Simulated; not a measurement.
# Charge state +2 of H_Al in AlH3 (R-3c)

How does the lattice of AlH3 (R-3c) respond to H_Al at charge +2, and which states lie at the filling edge? The model is a cell of 64 host atoms with 1 Al taken out and 1 H put in.

Program: an electronic-structure code. Level of theory: plane-wave PAW DFT, LDA and r2SCAN; relaxation and single points of a defect supercell at fixed charge in a uniform background. Results are calculated unless marked as measured.

Report form: the programs' logs are mostly left out.

## (1) The structure

The cell holds 64 atoms: 15 Al and 49 H. Cell: a = 9.236 Å, b = 9.236 Å, c = 9.236 Å, α = 55.4°, β = 55.4°, γ = 55.4°. It derives from AlH3 (space group R-3c). Nearest the centre at fractional (0.500, 0.500, 0.500): H58 at 0.00 Å, H56 at 1.71 Å, H13 at 1.71 Å, H23 at 1.71 Å, H38 at 1.71 Å, H28 at 1.71 Å, H43 at 1.71 Å, H39 at 3.04 Å. The cell carries charge +2.

As a file:

```xyz
64
Lattice="4.2944 2.4794 7.7916 -4.2944 2.4794 7.7916 0.0000 -4.9587 7.7916" Properties=species:S:1:pos:R:3 pbc="T T T"
Al    0.0000    0.0000    5.8437
Al    0.0000    0.0000    0.0000
H    -0.7360    1.2045    4.8698
H     1.4112    0.0352    4.8698
H     0.6751    1.2397    6.8177
H    -1.4112   -0.0352    6.8177
H     0.7360   -1.2045    6.8177
H    -0.6751   -1.2397    4.8698
Al    0.0000   -2.4794    9.7396
Al    0.0000   -2.4794    3.8958
H    -0.7360   -1.2748    8.7656
H     1.4112   -2.4442    8.7656
H     0.6751   -1.2397   10.7135
H    -1.4112   -2.5145   10.7135
H     0.7360   -3.6839   10.7135
H    -0.6751   -3.7190    8.7656
Al   -2.1472    1.2397    9.7396
Al   -2.1472    1.2397    3.8958
H    -2.8832    2.4442    8.7656
H    -0.7360    1.2748    8.7656
H    -1.4720    2.4794   10.7135
H    -3.5584    1.2045   10.7135
H    -1.4112    0.0352   10.7135
H    -2.8223    0.0000    8.7656
Al   -2.1472   -1.2397   13.6354
Al   -2.1472   -1.2397    7.7916
H    -2.8832   -0.0352   12.6614
H    -0.7360   -1.2045   12.6614
H    -1.4720    0.0000   14.6093
H    -3.5584   -1.2748   14.6093
H    -1.4112   -2.4442   14.6093
H    -2.8223   -2.4794   12.6614
Al    2.1472    1.2397    9.7396
Al    2.1472    1.2397    3.8958
H     1.4112    2.4442    8.7656
H     3.5584    1.2748    8.7656
H     2.8223    2.4794   10.7135
H     0.7360    1.2045   10.7135
H     2.8832    0.0352   10.7135
H     1.4720    0.0000    8.7656
Al    2.1472   -1.2397   13.6354
Al    2.1472   -1.2397    7.7916
H     1.4112   -0.0352   12.6614
H     3.5584   -1.2045   12.6614
H     2.8223    0.0000   14.6093
H     0.7360   -1.2748   14.6093
H     2.8832   -2.4442   14.6093
H     1.4720   -2.4794   12.6614
Al    0.0000    2.4794   13.6354
Al    0.0000    2.4794    7.7916
H    -0.7360    3.6839   12.6614
H     1.4112    2.5145   12.6614
H     0.6751    3.7190   14.6093
H    -1.4112    2.4442   14.6093
H     0.7360    1.2748   14.6093
H    -0.6751    1.2397   12.6614
Al    0.0000    0.0000   17.5312
H     0.0000    0.0000   11.6875
H    -0.7360    1.2045   16.5572
H     1.4112    0.0352   16.5572
H     0.6751    1.2397   18.5052
H    -1.4112   -0.0352   18.5052
H     0.7360   -1.2045   18.5052
H    -0.6751   -1.2397   16.5572
```

The host's dielectric constants go in as inputs: (5.15, 5.15, 5.35) for the electrons alone, (11.67, 11.67, 14.54) with the ions, computed on the host (DFPT, LDA).

The cell's shortest repeat is 8.6 Å.

## (2) Relaxation, LDA

Each atom starts 0.03 Å or so off its site in a random direction: a symmetric start keeps its symmetry, and would miss off-centre moves and Jahn–Teller distortions. Forces are taken at the zone centre alone. The cell holds 2 electrons fewer than the neutral one, with a uniform background that keeps it neutral on the whole.

Input file qp2.relax/input.yaml:

```yaml
crystal:
  lattice:
    - [2.14718722, 1.23967914, 3.89582123]
    - [-2.14718722, 1.23967914, 3.89582123]
    - [0.0, -2.47935823, 3.89582125]
  atoms:
    - { symbol: Al, position: [0.5, 0.5, 0.5] }
    - { symbol: Al, position: [0.0, 0.0, 0.0] }
    - { symbol: H, position: [0.40721507, 0.75, 0.09278493] }
    - { symbol: H, position: [0.75, 0.09278493, 0.40721507] }
    - { symbol: H, position: [0.90721507, 0.59278493, 0.25] }
    - { symbol: H, position: [0.25, 0.90721507, 0.59278493] }
    - { symbol: H, position: [0.59278493, 0.25, 0.90721507] }
    - { symbol: H, position: [0.09278493, 0.40721507, 0.75] }
  supercell: [2, 2, 2]
  defects: [{ substitution: { at: 57, symbol: H } }]
total_charge: 2
basis:
  ecutwfc: 420
  xc_grid: 2
hamiltonian:
  xc: lda
kpoints:
  mp_grid: { grid: [1, 1, 1] }
scf:
  occupations: { method: fixed }
  max_iter: 60
output:
  forces: true
  charged_corrections:
    epsilon: [5.15, 5.15, 5.35]
    static_epsilon: [11.67, 11.67, 14.54]
relax:
  f_tol: 0.02
  max_steps: 80
  random_displacement: { amplitude: 0.03, seed: 6346 }
checkpoint:
  write: "../qp2.relax.run"
  compress: false
  write_wavefunctions: true
  write_every: 100000
```

Command:

```bash
dft run input.yaml --threads 2 --pin off --max-ram 3768MiB --backend cpu --events-out ev --progress --plain --runs-dir out
```

The job ended after 47 s (2 threads of Arm Neoverse V2, shared host; peak memory 0.48 GiB).

Relaxation path (22 of 28):

```csv
step,energy less that of the first step (eV),largest force component (eV/Å)
1,0.0000,0.8516
2,-1.3031,0.8112
4,-3.0464,0.8995
5,-3.7790,0.9889
6,-4.5779,1.3959
7,-5.3658,1.7565
9,-7.1213,1.7610
10,-7.9312,1.1062
11,-8.3267,1.1974
13,-9.2034,0.9404
14,-9.4326,0.6136
15,-9.5544,0.3502
16,-9.6414,0.1827
18,-9.7665,0.2370
19,-9.8063,0.1607
20,-9.8179,0.3484
22,-9.7788,0.2263
23,-9.8266,0.0685
24,-9.8192,0.1063
25,-9.8282,0.0164
27,-9.8275,0.0654
28,-9.8287,0.0182
```

Relaxation steps 22, 24, 27 were tried and not accepted.

The atoms that moved most (Å, from the sites as typed, ahead of the random displacement, the mean shift of all atoms taken out):

```csv
atom,dx,dy,dz,length
H28,-0.096,2.562,-0.268,2.577
H43,-0.508,-1.309,-1.856,2.327
H58,0.426,1.125,-1.263,1.744
H13,-0.467,0.280,-0.035,0.545
H56,-0.106,-0.308,0.410,0.524
H38,0.090,0.279,0.305,0.423
Al41,0.189,-0.280,0.249,0.419
H47,0.105,-0.288,0.174,0.353
```

The largest force component ends at 0.0182 eV/Å, within the tolerance of 0.02 eV/Å. The energy fell by 9.83 eV, counted from the randomly displaced start.

Neighbours of H58 at the end:

```csv
atom,distance (Å)
H38,0.802
H20,2.018
Al33,2.019
H13,2.111
H23,2.138
H40,2.196
H21,2.289
H35,2.330
H28,2.348
```

Among the atoms that came to bonding distance: H43–H13 0.80 Å (from 2.41); H56–H28 0.80 Å (from 2.44); H38–H58 0.80 Å (from 1.71).

## (3) Single point

The relaxed structure is kept and the sampling changed to a 2×2×2 shifted mesh. This run also reports how far each state near the gap is spread.

The sampling is now a 2×2×2 shifted mesh.

Input file qp2.point/input.yaml:

```yaml
crystal:
  checkpoint: "../qp2.relax.run"
  host: checkpoint
total_charge: 2
basis:
  ecutwfc: 420
  xc_grid: 2
hamiltonian:
  xc: lda
kpoints:
  mp_grid: { grid: [2, 2, 2], shift: [0.5, 0.5, 0.5] }
scf:
  occupations: { method: fermi_dirac, width: 0.01 }
  max_iter: 60
output:
  forces: true
  eigenvalues: true
  charged_corrections:
    epsilon: [5.15, 5.15, 5.35]
    static_epsilon: [11.67, 11.67, 14.54]
    defect_position: [0.5, 0.5, 0.5]
  eigenstates: { localisation: true }
  populations: true
checkpoint:
  write: "../qp2.point.run"
  compress: false
  write_wavefunctions: false
  write_every: 100000
```

Wall time 21 s (2 threads); peak memory 0.87 GiB; 40 s of CPU time.

Under LDA at a 2×2×2 shifted mesh the largest force component on this structure is 0.19 eV/Å, so it isn't at rest in these settings.

States next to the filling edge at the first k-point, on the run's own zero (eigenstates.tsv). The participation number counts the atoms that a state is spread over, of 64; bands count from 0.

```csv
spin,band,energy (eV),occupation,participation,largest share on,share
both,40,0.809,2.00,31.8,H3,0.07
both,41,0.839,2.00,32.0,H62,0.06
both,42,1.013,2.00,35.6,H52,0.05
both,43,1.155,2.00,27.4,H3,0.09
both,44,1.242,2.00,24.8,H8,0.08
both,45,1.433,2.00,7.5,H23,0.35
both,46,4.425,0.00,45.2,Al25,0.05
both,47,4.786,0.00,55.9,Al25,0.04
both,48,4.894,0.00,57.5,Al49,0.03
both,49,5.002,0.00,55.4,Al41,0.03
both,50,5.372,0.00,55.8,Al41,0.03
```

Under LDA at the first k-point of a 2×2×2 shifted mesh, the highest filled state is spread over 7 of 64 atoms, and the lowest empty one, 2.99 eV above it, is spread over 45 of 64 atoms.

Valence electrons by atom (Löwdin), nearest atoms first, with the excess over far atoms of the same element, which can also hold differences between inequivalent host sites (the log counts sites from 0):

```csv
atom,distance from the centre (Å),electrons,excess
H13,1.41,0.902,-0.276
H23,1.67,1.217,0.039
H28,1.74,0.911,-0.267
H58,1.74,0.915,-0.264
H38,1.82,0.923,-0.256
H56,1.84,0.924,-0.255
H43,1.85,0.934,-0.245
H21,2.93,1.193,0.014
```

## (4) Single point, r2SCAN

r2SCAN on the same structure is run to see how far the result rests on the functional, though not on the errors that semilocal functionals share; the sampling changes too, to the zone centre alone, so differences hold both changes.

The sampling is now the zone centre alone.

Input file qp2.r2scan/input.yaml:

```yaml
crystal:
  checkpoint: "../qp2.relax.run"
  host: checkpoint
total_charge: 2
basis:
  ecutwfc: 500
  xc_grid: 2
hamiltonian:
  xc: r2scan
kpoints:
  mp_grid: { grid: [1, 1, 1] }
scf:
  occupations: { method: fermi_dirac, width: 0.01 }
  max_iter: 60
output:
  forces: true
  eigenvalues: true
  charged_corrections:
    epsilon: [5.15, 5.15, 5.35]
    static_epsilon: [11.67, 11.67, 14.54]
    defect_position: [0.5, 0.5, 0.5]
checkpoint:
  write: "../qp2.r2scan.run"
  compress: false
  write_wavefunctions: false
  write_every: 100000
```

Wall time 7.6 s (2 threads); peak memory 0.75 GiB; 15 s of CPU time.

Under r2SCAN at the zone centre alone the largest force component on this structure is 0.92 eV/Å, so it isn't at rest in these settings. Filled and empty levels lie 3.36 eV apart, against 2.45 eV under LDA at the same k-points.

## (5) One more run at this charge

The first relaxation is repeated from another random start, with a change in its input.

Input file qp2.try0/input.yaml:

```yaml
crystal:
  lattice:
    - [4.29437445, 2.47935828, 7.79164247]
    - [-4.29437445, 2.47935828, 7.79164247]
    - [0.0, -4.95871645, 7.7916425]
  atoms:
    - { symbol: Al, position: [0.25, 0.25, 0.25] }
    - { symbol: Al, position: [0.0, 0.0, 0.0] }
[... 10 atom lines left out ...]
    - { symbol: H, position: [0.45360754, 0.29639246, 0.625] }
    - { symbol: H, position: [0.125, 0.45360754, 0.79639246] }
[... 8 atom lines left out ...]
    - { symbol: H, position: [0.29639246, 0.625, 0.45360754] }
[... 3 atom lines left out ...]
    - { symbol: H, position: [0.20360754, 0.875, 0.54639246] }
    - { symbol: H, position: [0.375, 0.54639246, 0.70360754] }
[... 9 atom lines left out ...]
    - { symbol: H, position: [0.625, 0.45360754, 0.29639246] }
    - { symbol: H, position: [0.79639246, 0.125, 0.45360754] }
[... 3 atom lines left out ...]
    - { symbol: H, position: [0.70360754, 0.375, 0.54639246] }
[... 4 atom lines left out ...]
    - { symbol: H, position: [0.54639246, 0.20360754, 0.875] }
[... 3 atom lines left out ...]
    - { symbol: H, position: [0.875, 0.54639246, 0.20360754] }
[... 3 atom lines left out ...]
    - { symbol: H, position: [0.54639246, 0.70360754, 0.375] }
[... 1 atom line left out ...]
    - { symbol: H, position: [0.5, 0.5, 0.5] }
[... 5 atom lines left out ...]
    - { symbol: H, position: [0.54639246, 0.70360754, 0.875] }
  host:
    repeats: [2, 2, 2]
    atoms:
      - { symbol: Al, position: [0.5, 0.5, 0.5] }
      - { symbol: Al, position: [0.0, 0.0, 0.0] }
      # ... 6 more atoms of the perfect host
total_charge: 2
basis:
  ecutwfc: 420
  xc_grid: 2
hamiltonian:
  xc: lda
kpoints:
  mp_grid: { grid: [1, 1, 1] }
scf:
  occupations: { method: fixed }
  max_iter: 60
output:
  forces: true
  charged_corrections:
    epsilon: [5.15, 5.15, 5.35]
    static_epsilon: [11.67, 11.67, 14.54]
    defect_position: [0.5, 0.5, 0.5]
relax:
  f_tol: 0.02
  max_steps: 40
  random_displacement: { amplitude: 0.03, seed: 6442 }
  constraints:
    - { sites: [0, 1, 2, 3, 4, 5, 6, 7, 8, 9, 10, 11, 13, 14, 15, 16, 17, 18, 19, 20, 21, 23, 24, 25, 26, 28, 29, 30, 31, 32, 33, 34, 35, 36, 38, 39, 40, 41, 43, 44, 45, 46, 47, 48, 49, 50, 51, 52, 53, 54, 56, 58, 59, 60, 61, 62, 63], fix: xyz }
```

Run time: 45 s. Hardware: 2 threads; peak memory 0.47 GiB; 82 s of CPU time.

The run converged with other settings, drawn as a test and not checked for convergence; the results below rest on the first set.

What was changed: neighbours alone relax (within 2.8 A).

Its energy stands 1.186 eV above that of the sound run.

From the caveats of place-levels on the LDA run of this state at a 2×2×2 shifted mesh, each cut to its opening words:

- charge +2: how wide its charge is, is not read beside other atoms or cores, and a band state would take no correction
- charge +2: its alignment with the host at atomic sites is doubtful: the bonds of the host's hydrogens, which are not read, differ in the charged cell from the host's by [...]
- charge +2: the host's ions (past the first shell or, of a walk that freed a part, those that it held) aren't shown at rest: they stand up to 0.337 Å off their sites, 1.15 [...]
- charge +2: its sublattices stand up to 0.0342 Å off the host's, which by the two runs' forces adds about +0.02 eV to its energy against the host's, and moves the band [...]
- charge +2: its displacements don't fall off away from the defect: farther atoms stand 0.058 Å off the host's places

## (6) Summary of results

```
charge                                                                 : +2
total moment                                                           : none, the run has no spin polarisation
energy gained in the first finished relaxation of this state as set up : 9.83 eV, from the randomly displaced start
largest displacement from the ideal sites (LDA)                        : 2.58 Å
neighbours of H58 (LDA)                                                : H 0.80, H 2.02, Al 2.02, H 2.11, H 2.14, H 2.20 Å
correction by place-levels, image charge and alignment (LDA)           : 0.19 eV
move of H58 off its site                                               : 1.74 Å
highest filled state at the first k-point                              : spread over 7 of 64 atoms
lowest empty state at the first k-point                                : 2.99 eV above it, spread over 45 of 64 atoms
```

At charge +2 the cell relaxes by 9.83 eV from its start (a figure that depends in part on that start) in its first finished relaxation; after the last one (LDA) atoms stand up to 2.58 Å from the ideal sites; at the first k-point the highest filled state is spread over 7 of 64 atoms and the lowest empty one lies 2.99 eV above it. place-levels (LDA) holds charge +2 at 0 μB, and puts (+2/+1) at 2.30 eV (with band filling) (no change of the lowest state) above the valence top, with a gap of 2.28 eV. The energy fell by 9.829 eV from the randomly displaced start; against the sites as typed, H28 ends farthest off, by 2.58 Å, once the mean shift is taken out. H58 ends 1.74 Å from where it was put, so the defect's name tells the start alone. Under LDA at a 2×2×2 shifted mesh the largest force component on this structure is 0.19 eV/Å, so it isn't at rest in these settings. What this leaves open: the images are only 8.6 Å apart; LDA makes the gap too small and tends to spread out bound carriers; force components of up to 0.19 eV/Å remain in a run at the final settings.

[Logs are printed without paths, hosts, clocks, repeated set-up lines and the standing remarks that a program may print on its own settings, such as how far it seeks lower states.]

[Hosts, paths, dates, database ids (printed as entryN), source tags and the programs' standing remarks are cut or masked in the printed files.]

[A defect's name tells the site on which it was built; relaxed atoms can leave that site.]

[For some hosts the program warned that the k-mesh of the response run may be too coarse for force constants and the static dielectric constant; such warnings are not shown here.]
